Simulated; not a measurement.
## Tl2S5 (P2_12_12_1): relaxation for a chemical potential

Aim: the relaxed structure and energy per atom of Tl2S5 (P2_12_12_1), a reference for formation energies.

Method: plane-wave PAW DFT, r2SCAN; relaxation of a reference phase for chemical potentials; PAW set soft_1.

## 1. The starting structure

It takes space group P2_12_12_1 (No. 19, orthorhombic). The conventional cell has a = 6.659 Å, b = 6.797 Å, c = 16.815 Å, α = 90.00°, β = 90.00°, γ = 90.00°. Nearest to Tl lie 3 S at 3.08 to 3.27 Å. Nearest to Tl lie 3 S at 3.03 to 3.21 Å. Nearest to S lie 1 S at 2.05 Å and 3 Tl at 3.08 to 3.16 Å. Nearest to S lie 2 S at 2.05 to 2.06 Å. Nearest to S lie 1 S at 2.04 Å and 3 Tl at 3.03 to 3.27 Å. S has 2 S at 2.04 to 2.08 Å nearest. Farther neighbours and most contacts between anions are not listed.

## 2. Reference phase

Cell and atoms are relaxed together, until forces and stress fall under their thresholds.

r2scan/input.yaml

```yaml
crystal:
  lattice:
    - [6.659342, 0.0, 0.0]
    - [0.0, 6.7971029, 0.0]
    - [0.0, 0.0, 16.8149248]
  atoms:
    - { symbol: Tl, position: [0.43089021, 0.19648668, 0.14700323] }
    - { symbol: Tl, position: [0.93089021, 0.30351332, 0.85299677] }
    - { symbol: Tl, position: [0.56910979, 0.69648668, 0.35299677] }
    - { symbol: Tl, position: [0.06910979, 0.80351332, 0.64700323] }
    - { symbol: Tl, position: [0.18067147, 0.60336596, 0.03349583] }
    - { symbol: Tl, position: [0.68067147, 0.89663404, 0.96650417] }
    - { symbol: Tl, position: [0.81932853, 0.10336596, 0.46650417] }
    - { symbol: Tl, position: [0.31932853, 0.39663404, 0.53349583] }
    - { symbol: S, position: [0.94385401, 0.75198912, 0.8270736] }
    - { symbol: S, position: [0.44385401, 0.74801088, 0.1729264] }
    - { symbol: S, position: [0.05614599, 0.25198912, 0.6729264] }
    - { symbol: S, position: [0.55614599, 0.24801088, 0.3270736] }
    - { symbol: S, position: [0.23554105, 0.826606, 0.85166911] }
    - { symbol: S, position: [0.73554105, 0.673394, 0.14833089] }
    - { symbol: S, position: [0.76445895, 0.326606, 0.64833089] }
    - { symbol: S, position: [0.26445895, 0.173394, 0.35166911] }
    - { symbol: S, position: [0.92234822, 0.56373429, 0.47737523] }
    - { symbol: S, position: [0.42234822, 0.93626571, 0.52262477] }
    - { symbol: S, position: [0.07765178, 0.06373429, 0.02262477] }
    - { symbol: S, position: [0.57765178, 0.43626571, 0.97737523] }
    - { symbol: S, position: [0.07645122, 0.62512672, 0.3752648] }
    - { symbol: S, position: [0.57645122, 0.87487328, 0.6247352] }
    - { symbol: S, position: [0.92354878, 0.12512672, 0.1247352] }
    - { symbol: S, position: [0.42354878, 0.37487328, 0.8752648] }
    - { symbol: S, position: [0.07318284, 0.37737849, 0.30247193] }
    - { symbol: S, position: [0.57318284, 0.12262151, 0.69752807] }
    - { symbol: S, position: [0.92681716, 0.87737849, 0.19752807] }
    - { symbol: S, position: [0.42681716, 0.62262151, 0.80247193] }
basis:
  ecutwfc: 500
  xc_grid: 2
hamiltonian:
  xc: r2scan
  pseudopotentials: { kind: paw, paw: { folder: soft_1 } }
kpoints:
  mp_grid: { grid: [4, 4, 2] }
scf:
  occupations: { method: fermi_dirac, width: 0.01 }
  max_iter: 150
output:
  forces: true
  stress: true
relax:
  f_tol: 0.01
  max_steps: 60
  cell: {}
checkpoint:
  write: "../r2scan.run"
  compress: false
  write_wavefunctions: false
  write_every: 100000
```

Launch:

```
> dft run input.yaml --threads 4 --pin off --max-ram 6594MiB --backend cpu --events-out ev --progress --plain --runs-dir out
```

Numbers of over 12 decimals in the logs are rounded to 6 here.

The program printed:

```text
[... repeated set-up lines and file paths are left out, and long positions are rounded to six places ...]
Engine: dft, aarch64-unknown-linux-gnu
Pseudopotentials: kind: paw
Pseudopotential: Tl, paw, valence charge 13, recommended cutoff 500 eV (meta_gga), soft_1/Tl.paw
Pseudopotential: S, paw, valence charge 6, recommended cutoff 500 eV (meta_gga), soft_1/S.paw
Functional definition: r2SCAN
  parameter k0 = 0.174
  parameter k1 = 0.065
  parameter a1 = 4.9479
  exchange = r2scan_x(k0 = k0, k1 = k1, a1 = a1)
  correlation = r2scan_c
Crystal: 28 atoms, lattice volume = 761.115 Å³
Basis set: ecut = 500 eV, 19321 PW (Γ), exchange–correlation on 100×100×250 points (8 copies of the dense FFT grid, shifted against one another)
Bands: 140, of which v1, the nominal top of the filled ones, is band 112 counted from 1 (111 counted from 0)
Symmetry: 4 space group operations
Space group: P212121 (ITA 19), of the structure as read, at distance tolerance 9.1e-5 Å
k-points: 18 of 32
Non-local potential: Tl, projectors of the file, l = 0: 2, l = 1: 2, l = 2: 2, l = 3: 1
Non-local potential: S, projectors of the file, l = 0: 2, l = 1: 2, l = 2: 1
PAW form: soft (Blöchl's): semilocal exchange-correlation on the pseudo side does not see the compensation charge
PAW frozen core: Tl, regenerated for the run's functional (the file was generated under x = pbe(κ = 0.804, μ = 0.219515), c = pbe(β = 0.066725))
PAW frozen core: S, regenerated for the run's functional (the file was generated under x = pbe(κ = 0.804, μ = 0.219515), c = pbe(β = 0.066725))
PAW one-centre angular grid: Tl, 590 points (default); XC on 160 Gauss nodes
PAW one-centre angular grid: S, 302 points (default); XC on 160 Gauss nodes
Initial density: superposition of atomic densities (chi_scale 0.1, normalization cell, long waves kept (reshape's long-wave potential 0.36 eV rms))
Initial wavefunctions: pseudopotential atomic-orbital guess
Functional: x = r2scan, c = r2scan; τ floored in thin density (d = 2e-4 eV/Å³)
SCF iter   1: F=—  HF=-109814.527622 eV  |F-HF|=—  |Δ(HF+E_count)|=         —  Δρ=4.26e-2  dr2=3.40e1  dr2_τ=3.65e-1  ethr=3.10e-3  ⟨swp⟩=6.3  Hψ=11078  notcnv=0  defer=150
preconditioner: auto → Resta (q_TF=auto, 2.225 Å⁻¹)  ε∞=3.8  [insulator: Δε(μ)=1.332 eV  Ē_g=11.949 eV  σ=0.010 eV  W_gap=1.00  n_scr=150 (ndim 8)  ℏωp=20.1 eV  f_vac=0.001  D(μ)=0.00/eV (n_scr^D=0)  ε∞_Penn≈3.8]
SCF iter   2: F=—  HF=-109806.504387 eV  |F-HF|=—  |Δ(HF+E_count)|=    8.02e0  Δρ=2.01e-2  dr2=4.58e0  dr2_τ=1.52e-1  ethr=3.10e-3  ⟨swp⟩=3.1  Hψ=4936  notcnv=0  defer=386
SCF iter   3: F=—  HF=-109805.477713 eV  |F-HF|=—  |Δ(HF+E_count)|=    1.03e0  Δρ=6.80e-3  dr2=5.05e-1  dr2_τ=1.10e-2  ethr=2.04e-3  ⟨swp⟩=4.1  Hψ=4843  notcnv=0  defer=245
automatic band count: iteration 3 solves 132 bands in place of 140: the levels show a gap, and the empty bands left out lie too high to hold charge; the band table lists the bands solved (type scf.n_extra_bands for more)
SCF iter   4: F=—  HF=-109805.405124 eV  |F-HF|=—  |Δ(HF+E_count)|=   7.26e-2  Δρ=1.50e-3  dr2=3.70e-2  dr2_τ=2.65e-3  ethr=2.25e-4  ⟨swp⟩=4.8  Hψ=4198  notcnv=0  defer=209
automatic band count: iteration 4 solves 130 bands in place of 132: the levels show a gap, and the empty bands left out lie too high to hold charge; the band table lists the bands solved (type scf.n_extra_bands for more)
SCF iter   5: F=—  HF=-109805.404831 eV  |F-HF|=—  |Δ(HF+E_count)|=   2.93e-4  Δρ=5.89e-4  dr2=3.04e-3  dr2_τ=1.32e-4  ethr=1.65e-5  ⟨swp⟩=3.9  Hψ=4357  notcnv=0  defer=209
SCF iter   6: F=—  HF=-109805.406167 eV  |F-HF|=—  |Δ(HF+E_count)|=   1.34e-3  Δρ=1.40e-4  dr2=2.19e-4  dr2_τ=2.61e-5  ethr=1.36e-6  ⟨swp⟩=2.2  Hψ=4106  notcnv=0  defer=209
SCF iter   7: F=—  HF=-109805.406188 eV  |F-HF|=—  |Δ(HF+E_count)|=   2.08e-5  Δρ=4.06e-5  dr2=1.73e-5  dr2_τ=1.00e-6  ethr=9.77e-8  ⟨swp⟩=2.0  Hψ=3995  notcnv=0  defer=209
SCF iter   8: F=—  HF=-109805.405316 eV  |F-HF|=—  |Δ(HF+E_count)|=   8.72e-4  Δρ=1.35e-5  dr2=2.00e-6  dr2_τ=2.05e-7  ethr=7.73e-9  ⟨swp⟩=2.0  Hψ=4235  notcnv=0  defer=209
SCF iter   9: F=—  HF=-109805.405316 eV  |F-HF|=—  |Δ(HF+E_count)|=   1.60e-7  Δρ=3.42e-6  dr2=1.05e-7  dr2_τ=7.97e-9  ethr=8.94e-10  ⟨swp⟩=2.3  Hψ=4125  notcnv=0  defer=209
SCF iter  10: F=-109805.405316 eV  HF=-109805.405316 eV  |F-HF|=3.51e-9  |Δ(HF+E_count)|=   5.52e-8  Δρ=1.06e-6  dr2=1.26e-8  dr2_τ=1.11e-9  ethr=4.46e-11  ⟨swp⟩=5.0  Hψ=9267  notcnv=0
SCF 1 converged in 10 iterations: F = -109805.405316 eV  dr2 = 1.26e-8
  greatest PAW one-centre occupation: 0.966 electrons in one spin orbital (limit 2), on the Tl atom at site 2 (counted from 0), in its partial waves of l = 2
relax step   1: F+E_penalty+E_count = -109805.40531597 eV  Δ(F+E_penalty+E_count) = +0.000e0 eV  max|allowed force component| = 1.283e-1 eV/Å  Δτ_max = 0.0000 Å  P = +0.278 GPa  Ω = 761.115 Å³  (10 SCF iters, dr2 threshold 1.00e-7 eV, accepted)
[... the SCF cycles and remarks between the steps are left out from here to the last step ...]
relax step   2: F+E_penalty+E_count = -109805.41265280 eV  Δ(F+E_penalty+E_count) = -7.337e-3 eV  max|allowed force component| = 2.374e-2 eV/Å  Δτ_max = 0.0089 Å  P = +0.039 GPa  Ω = 762.360 Å³  energy of the carried Pulay correction = -9.465e-5 eV  (5 SCF iters, dr2 threshold 1.03e-6 eV, accepted)
relax step   3: F+E_penalty+E_count = -109805.41332130 eV  Δ(F+E_penalty+E_count) = -6.685e-4 eV  max|allowed force component| = 7.253e-3 eV/Å  Δτ_max = 0.0073 Å  P = -0.010 GPa  Ω = 762.641 Å³  energy of the carried Pulay correction = -1.159e-4 eV  (6 SCF iters, dr2 threshold 3.52e-8 eV, accepted)
relax step   4: F+E_penalty+E_count = -109805.41364051 eV  Δ(F+E_penalty+E_count) = -3.192e-4 eV  max|allowed force component| = 2.194e-2 eV/Å  Δτ_max = 0.0123 Å  P = -0.027 GPa  Ω = 762.776 Å³  energy of the carried Pulay correction = -1.262e-4 eV  (8 SCF iters, accepted)
relax step   5: F+E_penalty+E_count = -109805.41386496 eV  Δ(F+E_penalty+E_count) = -2.245e-4 eV  max|allowed force component| = 8.889e-3 eV/Å  Δτ_max = 0.0087 Å  P = -0.015 GPa  Ω = 762.859 Å³  energy of the carried Pulay correction = -1.325e-4 eV  (6 SCF iters, dr2 threshold 3.01e-8 eV, accepted)
Initial wavefunctions: pseudopotential atomic-orbital guess (no wavefunctions were taken with the density)
iter 1 solved again at ethr=1.17e-6 eV; its pass at ethr=3.10e-3 eV (dr2=2.62e-3 eV) is discarded
SCF iter   1: F=—  HF=-109805.414888 eV  |F-HF|=—  |Δ(HF+E_count)|=         —  Δρ=4.39e-6  dr2=4.82e-8  dr2_τ=2.45e-8  ethr=1.17e-6  ⟨swp⟩=4.8  Hψ=21048  notcnv=0
eigensolver tolerance schedule: the retry pair's looser diagonalisation over-reported the residual by 54473.01 of it (diagonalisation noise at an unbounded share of the residual, at the tolerance the schedule requests for it); [...]
SCF iter   2: F=—  HF=-109805.414005 eV  |F-HF|=—  |Δ(HF+E_count)|=   8.83e-4  Δρ=2.20e-6  dr2=1.31e-8  dr2_τ=7.59e-9  ethr=2.15e-11  ⟨swp⟩=5.0  Hψ=9003  notcnv=0
SCF iter   3: F=—  HF=-109805.414005 eV  |F-HF|=—  |Δ(HF+E_count)|=   4.87e-8  Δρ=1.40e-6  dr2=5.05e-9  dr2_τ=2.88e-9  ethr=5.85e-12  ⟨swp⟩=1.0  Hψ=2520  notcnv=0
SCF iter   4: F=-109805.414005 eV  HF=-109805.414005 eV  |F-HF|=1.46e-10  |Δ(HF+E_count)|=   3.35e-8  Δρ=1.49e-7  dr2=2.21e-10  dr2_τ=1.63e-11  ethr=1.00e-12  ⟨swp⟩=4.1  Hψ=12948  notcnv=0
SCF 6 converged in 4 iterations: F = -109805.414005 eV  dr2 = 2.21e-10
relax step   6: F+E_penalty+E_count = -109805.41400528 eV  Δ(F+E_penalty+E_count) = -1.403e-4 eV  max|allowed force component| = 8.890e-3 eV/Å  Δτ_max = 0.0000 Å  P = -0.015 GPa  Ω = 762.859 Å³  stress off target by 1.77e-2 GPa  SCF on the basis re-selected at this cell (its energy is not comparable with the rows above)  (4 SCF iters)
basis re-selected at this cell: Δ(F+E_penalty+E_count) = -1.403e-4 eV, ΔP = +0.000 GPa vs the last step (what re-selecting the basis moved, of the pressure what is left beyond the Pulay correction that the steps carried, after the strain that the cell walked [...]
SCF converged after 4 iterations
Free energy (F): -109805.414005 eV
Harris-Foulkes:  -109805.414005 eV  (|F-HF|=1.46e-10)
Internal energy: -109805.414005 eV  (E = F + TS)
E sigma→0 (E₀):  -109805.414005 eV
Fermi energy:    5.857477 eV
--- Per-component energies (eV) ---
  E_band       = -644.610171
  E_kinetic    = 4215.270173
  E_local      = -11545.865950  (includes V_loc(G=0)·N_el)
  E_nonlocal   = 3222.477071
  E_hartree    = 4158.184733
  E_xc         = -3067.768339
  E_vxc        = -2855.308724  (∫ρ·V_xc dr)
  E_paw        = -94026.238271  (= ΣΔE_a)
  E_vpaw       = -2164.141131  (= ΣTr[D̂ρ^β])
  E_aug_tail   = -0.000130  (compensation charges beyond the density's cutoff)
  E_vtau       = 166.588958  (kinetic-family band-sum trace: ∫τ·v_τ [+ j·A + Jᵃ·Aᵃ] dr)
  E_ewald      = -12767.594385
  E_core_change = 6.121094  (= ΣΔE_core)
  E_smearing   = -0.000000  (= −TS)
  E_closure    = 0.000000  (closes the sum)
  Σ components = -109805.414005   (vs F -109805.414005, Δ=0.00e0)
--- Forces (eV/Å), atoms counted from 1 ---
  atom   1  Tl    -0.00036480    -0.00037144    -0.00088248
  atom   2  Tl    -0.00036480     0.00037144     0.00088248
  atom   3  Tl     0.00036480    -0.00037144     0.00088248
  atom   4  Tl     0.00036480     0.00037144    -0.00088248
  atom   5  Tl    -0.00129583     0.00176303    -0.00183230
  atom   6  Tl    -0.00129583    -0.00176303     0.00183230
  atom   7  Tl     0.00129583     0.00176303     0.00183230
  atom   8  Tl     0.00129583    -0.00176303    -0.00183230
  atom   9  S      0.00888951     0.00294913    -0.00090758
  atom  10  S      0.00888951    -0.00294913     0.00090758
  atom  11  S     -0.00888951     0.00294913     0.00090758
  atom  12  S     -0.00888951    -0.00294913    -0.00090758
  atom  13  S     -0.00380892    -0.00772799    -0.00279911
  atom  14  S     -0.00380892     0.00772799     0.00279911
  atom  15  S      0.00380892    -0.00772799     0.00279911
  atom  16  S      0.00380892     0.00772799    -0.00279911
  atom  17  S      0.00110026     0.00122319    -0.00287487
  atom  18  S      0.00110026    -0.00122319     0.00287487
  atom  19  S     -0.00110026     0.00122319     0.00287487
  atom  20  S     -0.00110026    -0.00122319    -0.00287487
  atom  21  S     -0.00019363    -0.00573684    -0.00350397
  atom  22  S     -0.00019363     0.00573684     0.00350397
  atom  23  S      0.00019363    -0.00573684     0.00350397
  atom  24  S      0.00019363     0.00573684    -0.00350397
  atom  25  S      0.00252921    -0.00033457     0.00824782
  atom  26  S      0.00252921     0.00033457    -0.00824782
  atom  27  S     -0.00252921    -0.00033457    -0.00824782
  atom  28  S     -0.00252921     0.00033457     0.00824782
  max |Σ_I F_I| component: 3.04e-18 eV/Å
--- Stress (GPa, compression-positive) ---
       -0.017718      -0.000000       0.000000
       -0.000000      -0.014969       0.000000
        0.000000       0.000000      -0.012657
  P = ⅓ Tr σ = -0.0151 GPa (-0.151 kbar)
--- Relaxed structure (5 steps of the walk, 5 accepted, 1 SCFs on fresh bases) ---
  F+E_penalty+E_count = -109805.41400528 eV   max|allowed force component| = 8.890e-3 eV/Å   (the final SCF, on the basis selected at the relaxed cell)
  cell:  # Å, volume = 762.8590 Å³
    - [6.674875, 0, -3.002935068709571e-19]
    - [0, 6.807175, 0]
    - [-7.582449941696089e-19, 0, 16.789362]
  atoms:
    - { symbol: Tl, position: [0.426737, 0.195403, 0.147639] }
    - { symbol: Tl, position: [0.926737, 0.304597, 0.852361] }
    - { symbol: Tl, position: [0.573263, 0.695403, 0.352361] }
    - { symbol: Tl, position: [0.073263, 0.804597, 0.647639] }
    - { symbol: Tl, position: [0.178782, 0.602880, 0.034077] }
    - { symbol: Tl, position: [0.678782, 0.897120, 0.965923] }
    - { symbol: Tl, position: [0.821218, 0.102880, 0.465923] }
    - { symbol: Tl, position: [0.321218, 0.397120, 0.534077] }
    - { symbol: S, position: [0.940281, 0.752194, 0.827140] }
    - { symbol: S, position: [0.440281, 0.747806, 0.172860] }
    - { symbol: S, position: [0.059719, 0.252194, 0.672860] }
    - { symbol: S, position: [0.559719, 0.247806, 0.327140] }
    - { symbol: S, position: [0.232262, 0.827106, 0.852433] }
    - { symbol: S, position: [0.732262, 0.672894, 0.147567] }
    - { symbol: S, position: [0.767738, 0.327106, 0.647567] }
    - { symbol: S, position: [0.267738, 0.172894, 0.352433] }
    - { symbol: S, position: [0.926426, 0.565831, 0.477683] }
    - { symbol: S, position: [0.426426, 0.934169, 0.522317] }
    - { symbol: S, position: [0.073574, 0.065831, 0.022317] }
    - { symbol: S, position: [0.573574, 0.434169, 0.977683] }
    - { symbol: S, position: [0.080837, 0.626013, 0.374945] }
    - { symbol: S, position: [0.580837, 0.873987, 0.625055] }
    - { symbol: S, position: [0.919163, 0.126013, 0.125055] }
    - { symbol: S, position: [0.419163, 0.373987, 0.874945] }
    - { symbol: S, position: [0.076432, 0.376484, 0.302484] }
    - { symbol: S, position: [0.576432, 0.123516, 0.697516] }
    - { symbol: S, position: [0.923568, 0.876484, 0.197516] }
    - { symbol: S, position: [0.423568, 0.623516, 0.802484] }
```

Run time: 6.4 min. Hardware: 4 threads of Arm Neoverse V2, shared host; peak memory 3.5 GiB; 25 min of CPU time.

Step by step:

```csv
step,energy less that of the first step (eV),largest force component (eV/Å),pressure (GPa),volume (Å³)
1,0.0000,0.1283,0.28,761.11
2,-0.0073,0.0237,0.04,762.36
3,-0.0080,0.0073,-0.01,762.64
4,-0.0083,0.0219,-0.03,762.78
5,-0.0085,0.0089,-0.02,762.86
6*,-0.0087,0.0089,-0.02,762.86
```

Relaxation steps marked * repeat the geometry before them on a plane-wave basis chosen anew for their cell, so energy and pressure can jump there.

Forces are held to the 4 operations that the run works with; a distortion that breaks them can't arise in this run.

```csv
"conventional cell, symmetrised",before,after,change
a (Å),6.659,6.675,+0.2 %
b (Å),6.797,6.807,+0.1 %
c (Å),16.815,16.789,-0.2 %
volume (Å³/atom),27.18,27.24,+0.2 %
```

The atoms that moved most (Å, as changes of fractional coordinates times the final cell):

```csv
atom,dx,dy,dz,length
S17,0.027,0.014,0.005,0.031
S19,-0.027,0.014,-0.005,0.031
S18,0.027,-0.014,-0.005,0.031
S20,-0.027,-0.014,0.005,0.031
Tl3,0.028,-0.007,-0.011,0.031
Tl1,-0.028,-0.007,0.011,0.031
Tl4,0.028,0.007,0.011,0.031
Tl2,-0.028,0.007,-0.011,0.031
```

Final coordinates:

```xyz
28
Lattice="6.6749 0.0000 0.0000 0.0000 6.8072 0.0000 0.0000 0.0000 16.7894" Properties=species:S:1:pos:R:3 pbc="T T T"
Tl    2.8484    1.3301    2.4788
Tl    6.1859    2.0734   14.3106
Tl    3.8265    4.7337    5.9159
Tl    0.4890    5.4770   10.8735
Tl    1.1933    4.1039    0.5721
Tl    4.5308    6.1069   16.2172
Tl    5.4815    0.7003    7.8226
Tl    2.1441    2.7033    8.9668
S     6.2763    5.1203   13.8871
S     2.9388    5.0904    2.9022
S     0.3986    1.7167   11.2969
S     3.7361    1.6869    5.4925
S     1.5503    5.6303   14.3118
S     4.8878    4.5805    2.4775
S     5.1246    2.2267   10.8722
S     1.7871    1.1769    5.9171
S     6.1838    3.8517    8.0200
S     2.8463    6.3591    8.7694
S     0.4911    0.4481    0.3747
S     3.8285    2.9555   16.4147
S     0.5396    4.2614    6.2951
S     3.8770    5.9494   10.4943
S     6.1353    0.8578    2.0996
S     2.7979    2.5458   14.6898
S     0.5102    2.5628    5.0785
S     3.8476    0.8408   11.7109
S     6.1647    5.9664    3.3162
S     2.8273    4.2444   13.4732
```

This step gave:

| Quantity | Value |
| --- | --- |
| energy per atom on the program's zero | -3921.6219 eV |

The relaxation ends with a largest force component of 0.0089 eV/Å and a pressure of -0.02 GPa.

## 3. Summary of results

```json
{"formation energy from Tl (hcp) and S (Pnnm)": "-0.208 eV/atom", "volume per atom, start and end": "27.18 and 27.24 Å³", "cell vectors at the end, lengths": "6.675, 6.807, 16.789 Å"}
```

What this shows: The cell grew by 0.2 % in volume. From the first step to the last the energy fell by 0.009 eV, across changes of basis, and the largest move was 0.031 Å (S17 and 7 other atoms alike). The energy per atom is on the program's own zero and has a meaning only in differences between runs alike.

[Logs are printed without paths, hosts, clocks, repeated set-up lines and the standing remarks that a program may print on its own settings, such as how far it seeks lower states.]

[Elemental Th, Pa, Ac and Ra were run at their measured lattice, without relaxation.]

[Hosts, paths, dates, database ids (printed as entryN), source tags and the programs' standing remarks are cut or masked in the printed files.]
